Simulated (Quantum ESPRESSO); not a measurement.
## The (111) face of fcc Sr (6-atom slab): surface electronic structure

Wanted: the bands by layer, the work function or ionisation potential, and valence spectra of the (111) face of fcc Sr (6-atom slab).

Calculated with Quantum ESPRESSO 7.5; DFT, PBE, plane waves, ultrasoft GBRV pseudopotentials, scalar-relativistic, in the first sound run; inputs show where later runs differ.

## 1. The starting structure

The structure is cubic, space group Fm-3m (No. 225). The conventional cell has a = 6.085 Å, b = 6.085 Å, c = 6.085 Å, α = 90.00°, β = 90.00°, γ = 90.00°. Nearest to Sr lie 12 Sr at 4.30 Å.

## 2. The crystal that the slab is cut from: self-consistent run

The crystal itself, as given and without relaxation, is the reference for what the surface changes.

scf.in reads:

```
&control
  calculation = 'scf'
  prefix = 'pes'
  outdir = './tmp'
  pseudo_dir = './pp'
  tprnfor = .true.
  tstress = .true.
/
&system
  ibrav = 0
  nat = 1
  ntyp = 1
  ecutwfc = 40.0
  ecutrho = 200.0
  occupations = 'smearing'
  nbnd = 17
  smearing = 'fd'
  degauss = 0.00367
/
&electrons
  conv_thr = 6e-09
  mixing_beta = 0.5
  electron_maxstep = 120
/
ATOMIC_SPECIES
Sr 87.6200 sr_pbe_v1.uspp.F.UPF
CELL_PARAMETERS angstrom
 0.000000000 3.042350000 3.042350000
 3.042350000 0.000000000 3.042350000
 3.042350000 3.042350000 0.000000000
ATOMIC_POSITIONS crystal
Sr 0.000000000 0.000000000 0.000000000
K_POINTS automatic
12 12 12 0 0 0
```

Launch:

```
OMP_NUM_THREADS=1 mpirun -n 4 pw.x -nk 4 -in scf.in > scf.out
```

What it wrote:

```text
Program PWSCF v.7.5 starts

     This program is part of the open-source Quantum ESPRESSO suite
     for quantum simulation of materials; please cite
         "P. Giannozzi et al., J. Phys.:Condens. Matter 21 395502 (2009);
         "P. Giannozzi et al., J. Phys.:Condens. Matter 29 465901 (2017);
         "P. Giannozzi et al., J. Chem. Phys. 152 154105 (2020);
          URL
     in publications or presentations arising from this work. More details at

     Parallel version (MPI & OpenMP), running on       4 processor cores
     Number of MPI processes:                 4
     Threads/MPI process:                     1

     MPI processes distributed on     1 nodes
     165436 MiB available memory on the printing compute node when the environment starts

     Current dimensions of program PWSCF are:
     Max number of different atomic species (ntypx) = 10
     Max number of k-points (npk) =  40000
     Max angular momentum in pseudopotentials (lmaxx) =  4
     Message from routine setup:
     using ibrav=0 with symmetry is DISCOURAGED, use correct ibrav instead

     K-points division:     npool     =       4
     Subspace diagonalization in iterative solution of the eigenvalue problem:
     a serial algorithm will be used

     G-vector sticks info
     --------------------
     sticks:   dense  smooth     PW     G-vecs:    dense   smooth      PW
     Sum         913     733    223                18149    12939    2229

     Using Slab Decomposition

     bravais-lattice index     =            0
     lattice parameter (alat)  =       8.1306  a.u.
     unit-cell volume          =     380.0617 (a.u.)^3
     number of atoms/cell      =            1
     number of atomic types    =            1
     number of electrons       =        10.00
     number of Kohn-Sham states=           17
     kinetic-energy cutoff     =      40.0000  Ry
     charge density cutoff     =     200.0000  Ry
     scf convergence threshold =      6.0E-09
     mixing beta               =       0.5000
     number of iterations used =            8  plain     mixing
     Exchange-correlation= SLA  PW   PBE  PBE
                           (   1   4   3   4   0   0   0)

     celldm(1)=   8.130608  celldm(2)=   0.000000  celldm(3)=   0.000000
     celldm(4)=   0.000000  celldm(5)=   0.000000  celldm(6)=   0.000000

     crystal axes: (cart. coord. in units of alat)
               a(1) = (   0.000000   0.707107   0.707107 )
               a(2) = (   0.707107   0.000000   0.707107 )
               a(3) = (   0.707107   0.707107   0.000000 )

     reciprocal axes: (cart. coord. in units 2 pi/alat)
               b(1) = ( -0.707107  0.707107  0.707107 )
               b(2) = (  0.707107 -0.707107  0.707107 )
               b(3) = (  0.707107  0.707107 -0.707107 )

     PseudoPot. # 1 for Sr read from file:
     ./pp/sr_pbe_v1.uspp.F.UPF
     Pseudo is Ultrasoft + core correction, Zval = 10.0
     Generated by new atomic code, or converted to UPF format
     Using radial grid of  883 points,  6 beta functions with:
                l(1) =   0
                l(2) =   0
                l(3) =   1
                l(4) =   1
                l(5) =   2
                l(6) =   2
     Q(r) pseudized with  6 coefficients,  rinner =    1.400   1.400   1.400
                                                       1.400   1.400

     atomic species   valence    mass     pseudopotential
     Sr               10.00    87.62000     Sr( 1.00)

     48 Sym. Ops., with inversion, found

   Cartesian axes

     site n.     atom                  positions (alat units)
         1        Sr     tau(   1) = (   0.0000000   0.0000000   0.0000000  )

     number of k points=    72  Fermi-Dirac smearing, width (Ry)=  0.0037
                       cart. coord. in units 2pi/alat
        k(    1) = (   0.0000000   0.0000000   0.0000000), wk =   0.0011574
        k(    2) = (   0.0589256   0.0589256  -0.0589256), wk =   0.0092593
        k(    3) = (   0.1178511   0.1178511  -0.1178511), wk =   0.0092593
        k(    4) = (   0.1767767   0.1767767  -0.1767767), wk =   0.0092593
        k(    5) = (   0.2357023   0.2357023  -0.2357023), wk =   0.0092593
        k(    6) = (   0.2946278   0.2946278  -0.2946278), wk =   0.0092593
        k(    7) = (  -0.3535534  -0.3535534   0.3535534), wk =   0.0046296
        k(    8) = (   0.1178511   0.0000000  -0.0000000), wk =   0.0069444
        k(    9) = (   0.1767767   0.0589256  -0.0589256), wk =   0.0277778
        k(   10) = (   0.2357023   0.1178511  -0.1178511), wk =   0.0277778
        k(   11) = (   0.2946278   0.1767767  -0.1767767), wk =   0.0277778
        k(   12) = (   0.3535534   0.2357023  -0.2357023), wk =   0.0277778
        k(   13) = (  -0.2946278  -0.4124790   0.4124790), wk =   0.0277778
        k(   14) = (  -0.2357023  -0.3535534   0.3535534), wk =   0.0277778
        k(   15) = (  -0.1767767  -0.2946278   0.2946278), wk =   0.0277778
        k(   16) = (  -0.1178511  -0.2357023   0.2357023), wk =   0.0277778
[...]
k(   65) = (  -0.2357023  -0.4714045   0.7071068), wk =   0.0277778
        k(   66) = (  -0.1767767  -0.4124790   0.6481812), wk =   0.0555556
        k(   67) = (  -0.1178511  -0.3535534   0.5892557), wk =   0.0277778
        k(   68) = (  -0.1178511  -0.4714045   0.7071068), wk =   0.0277778
        k(   69) = (  -0.0589256  -0.4124790   0.6481812), wk =   0.0555556
        k(   70) = (   0.0000000  -0.3535534   0.5892557), wk =   0.0277778
        k(   71) = (  -0.7071068   0.2357023   0.0000000), wk =   0.0138889
        k(   72) = (  -0.7071068   0.3535534   0.0000000), wk =   0.0069444

     Dense  grid:    18149 G-vectors     FFT dimensions: (  40,  40,  40)

     Smooth grid:    12939 G-vectors     FFT dimensions: (  36,  36,  36)

     Estimated max dynamical RAM per process >      35.51 MB

     Estimated total dynamical RAM >     128.73 MB

     Check: negative core charge=   -0.000002

     Initial potential from superposition of free atoms

     starting charge       9.9663, renormalised to      10.0000

     negative rho (up, down):  6.403E-02 0.000E+00
     Starting wfcs are   13 randomized atomic wfcs +    4 random wfcs

     total cpu time spent up to now is        1.2 secs

     per-process dynamical memory:    24.6 Mb

     Self-consistent Calculation

     iteration #  1     ecut=    40.00 Ry     beta= 0.50
     Davidson diagonalization with overlap
     ethr =  1.00E-02,  avg # of iterations =  6.8

     Threshold (ethr) on eigenvalues was too large:
     Diagonalizing with lowered threshold

     Davidson diagonalization with overlap
[...]
-31.6521 -13.6904 -13.5735 -13.5735   2.9096   5.7451   7.3260   7.3260
     9.0742   9.0742  11.0198  12.5929  14.7202  14.7202  16.2863  17.1383
    17.1383

          k = 0.2946 0.2946-0.2946 (  1622 PWs)   bands (ev):

   -31.6499 -13.7227 -13.5780 -13.5780   3.5346   5.2805   7.2022   7.2022
     9.5310   9.5310  10.6122  11.8743  13.8758  13.8758  17.6443  18.0201
    18.0202

          k =-0.3536-0.3536 0.3536 (  1622 PWs)   bands (ev):

   -31.6490 -13.7344 -13.5796 -13.5796   3.8768   5.0126   7.1550   7.1550
     9.7536   9.7536  10.4565  11.6175  13.5115  13.5115  18.4644  18.4644
    18.4857

          k = 0.1179 0.0000-0.0000 (  1615 PWs)   bands (ev):

   -31.6603 -13.5668 -13.5592 -13.5592   1.5187   7.0924   7.3781   7.3781
     8.4821   8.7965  12.2953  13.5581  13.9773  13.9773  16.6208  18.2569
    18.2569

          k = 0.1768 0.0589-0.0589 (  1617 PWs)   bands (ev):

[...]
17.9788

          k = 0.2357 0.1179-0.1179 (  1619 PWs)   bands (ev):

[...]
17.3060

          k = 0.2946 0.1768-0.1768 (  1616 PWs)   bands (ev):

[...]
17.3627

          k = 0.3536 0.2357-0.2357 (  1629 PWs)   bands (ev):

[...]
18.1862

          k =-0.2946-0.4125 0.4125 (  1624 PWs)   bands (ev):

[...]
18.5699

          k =-0.2357-0.3536 0.3536 (  1625 PWs)   bands (ev):

[...]
18.5434

          k =-0.1768-0.2946 0.2946 (  1629 PWs)   bands (ev):

[...]
17.8444

          k =-0.1179-0.2357 0.2357 (  1623 PWs)   bands (ev):

[...]
17.2857

          k =-0.0589-0.1768 0.1768 (  1608 PWs)   bands (ev):

[...]
k =-0.0000-0.1179 0.1179 (  1609 PWs)   bands (ev):

[...]
k = 0.2357 0.0000-0.0000 (  1623 PWs)   bands (ev):

[...]
k = 0.2946 0.0589-0.0589 (  1626 PWs)   bands (ev):

[...]
k = 0.3536 0.1179-0.1179 (  1621 PWs)   bands (ev):

[...]
k = 0.4125 0.1768-0.1768 (  1616 PWs)   bands (ev):

[...]
k =-0.2357-0.4714 0.4714 (  1607 PWs)   bands (ev):

[...]
k =-0.1768-0.4125 0.4125 (  1618 PWs)   bands (ev):

[...]
k =-0.1179-0.3536 0.3536 (  1628 PWs)   bands (ev):

[...]
k =-0.0589-0.2946 0.2946 (  1623 PWs)   bands (ev):

[...]
k = 0.0000-0.2357 0.2357 (  1624 PWs)   bands (ev):

[...]
k = 0.3536 0.0000 0.0000 (  1612 PWs)   bands (ev):

[...]
k = 0.4125 0.0589-0.0589 (  1629 PWs)   bands (ev):

[...]
k = 0.4714 0.1179-0.1179 (  1629 PWs)   bands (ev):

[...]
k =-0.1768-0.5303 0.5303 (  1623 PWs)   bands (ev):

[...]
k =-0.1179-0.4714 0.4714 (  1625 PWs)   bands (ev):

[...]
k =-0.0589-0.4125 0.4125 (  1619 PWs)   bands (ev):

[...]
k = 0.0000-0.3536 0.3536 (  1624 PWs)   bands (ev):

[...]
k = 0.4714 0.0000-0.0000 (  1640 PWs)   bands (ev):

[...]
k = 0.5303 0.0589-0.0589 (  1630 PWs)   bands (ev):

[...]
k =-0.1179-0.5893 0.5893 (  1627 PWs)   bands (ev):

[...]
k =-0.0589-0.5303 0.5303 (  1630 PWs)   bands (ev):

[...]
k = 0.5893 0.0000-0.0000 (  1628 PWs)   bands (ev):

[...]
k = 0.0000-0.5893 0.5893 (  1626 PWs)   bands (ev):

[...]
k =-0.7071 0.0000 0.0000 (  1604 PWs)   bands (ev):

[...]
k = 0.2357 0.1179 0.0000 (  1617 PWs)   bands (ev):

[...]
k = 0.2946 0.1768-0.0589 (  1619 PWs)   bands (ev):

[...]
k = 0.3536 0.2357-0.1179 (  1618 PWs)   bands (ev):

[...]
k = 0.3536 0.1179 0.0000 (  1631 PWs)   bands (ev):

[...]
k = 0.4125 0.1768-0.0589 (  1627 PWs)   bands (ev):

[...]
k = 0.0000-0.2357 0.3536 (  1618 PWs)   bands (ev):

[...]
k = 0.4714 0.1179-0.0000 (  1630 PWs)   bands (ev):

[...]
k = 0.0000-0.3536 0.4714 (  1621 PWs)   bands (ev):

[...]
k =-0.1179-0.5893 0.7071 (  1633 PWs)   bands (ev):

[...]
k =-0.0589-0.5303 0.6482 (  1632 PWs)   bands (ev):

[...]
k =-0.0000-0.4714 0.5893 (  1631 PWs)   bands (ev):

[...]
k =-0.7071 0.1179-0.0000 (  1628 PWs)   bands (ev):

[...]
k =-0.2357-0.4714 0.7071 (  1632 PWs)   bands (ev):

[...]
18.8023

          k =-0.1768-0.4125 0.6482 (  1623 PWs)   bands (ev):

[...]
18.8375

          k =-0.1179-0.3536 0.5893 (  1622 PWs)   bands (ev):

[...]
18.9098

          k =-0.1179-0.4714 0.7071 (  1625 PWs)   bands (ev):

[...]
19.6899

          k =-0.0589-0.4125 0.6482 (  1620 PWs)   bands (ev):

   -31.6452 -13.6867 -13.6592 -13.6164   4.9548   5.4034   5.7330   7.4760
     9.5172  10.1089  10.2915  11.0986  12.6008  15.6387  16.8881  17.5760
    19.4913

          k = 0.0000-0.3536 0.5893 (  1624 PWs)   bands (ev):

   -31.6455 -13.6793 -13.6669 -13.6114   4.9030   5.4989   5.6295   7.5090
     9.4980   9.5665  10.9831  11.0262  12.7922  15.3780  16.6661  18.2090
    19.1957

          k =-0.7071 0.2357 0.0000 (  1626 PWs)   bands (ev):

   -31.6450 -13.6983 -13.6466 -13.6218   4.8308   5.4650   5.7685   7.6705
    10.0517  10.1971  10.2744  10.3142  12.3475  15.9483  16.6748  17.3869
    19.9400

          k =-0.7071 0.3536 0.0000 (  1628 PWs)   bands (ev):

   -31.6450 -13.6726 -13.6726 -13.6222   5.0653   5.6018   5.6018   7.1698
    10.0530  10.2099  10.3646  10.3646  12.5723  16.6820  16.7948  16.7948
    19.1436

     the Fermi energy is     4.9745 ev

!    total energy              =     -70.14559672 Ry
     estimated scf accuracy    <          1.8E-09 Ry
     smearing contrib. (-TS)   =      -0.00091081 Ry
     internal energy E=F+TS    =     -70.14468591 Ry

     The total energy is F=E-TS. E is the sum of the following terms:
     one-electron contribution =     -26.13056697 Ry
     hartree contribution      =      13.98070123 Ry
     xc contribution           =     -18.12096398 Ry
     ewald contribution        =     -39.87385619 Ry

     convergence has been achieved in   6 iterations

     negative rho (up, down):  6.679E-02 0.000E+00

     Forces acting on atoms (cartesian axes, Ry/au):

     atom    1 type  1   force =     0.00000000    0.00000000    0.00000000

     Total force =     0.000000     Total SCF correction =     0.000000

     Computing stress (Cartesian axis) and pressure

     negative rho (up, down):  6.679E-02 0.000E+00
          total   stress  (Ry/bohr**3)                   (kbar)     P=       -3.12
  -0.00002119  -0.00000000  -0.00000000           -3.12       -0.00       -0.00
  -0.00000000  -0.00002119  -0.00000000           -0.00       -3.12       -0.00
   0.00000000  -0.00000000  -0.00002119            0.00       -0.00       -3.12

     XML data file, charge density, pseudopotentials, collected wavefunctions

     Called by init_run:

     Called by electrons:

     Called by c_bands:

     Called by *egterg:

     Called by h_psi:
                                        0.00s GPU  (     545 calls)

     General routines

     Parallel routines

=------------------------------------------------------------------------------=
   JOB DONE.
=------------------------------------------------------------------------------=
```

Elapsed: 6 s, on 4 MPI ranks of Intel Xeon Platinum 8488C (Sapphire Rapids), shared host.

Numbers from this step:

| Quantity | Value |
| --- | --- |
| free energy | -954.3795 eV |
| Fermi energy | 4.975 eV |
| pressure | -0.312 GPa |

The run ends at a pressure of -0.31 GPa.

[end of part 1 of 8]

[Logs are printed without paths, hosts, clocks, repeated set-up lines and the standing remarks that a program may print on its own settings, such as how far it seeks lower states.]

[Hosts, paths, dates, database ids (printed as entryN), source tags and the programs' standing remarks are cut or masked in the printed files.]

[Maps of the electrostatic potential energy from the unnamed code leave out the sawtooth potential of an applied field or a dipole correction, so their vacuum need not be flat; work functions include it.]
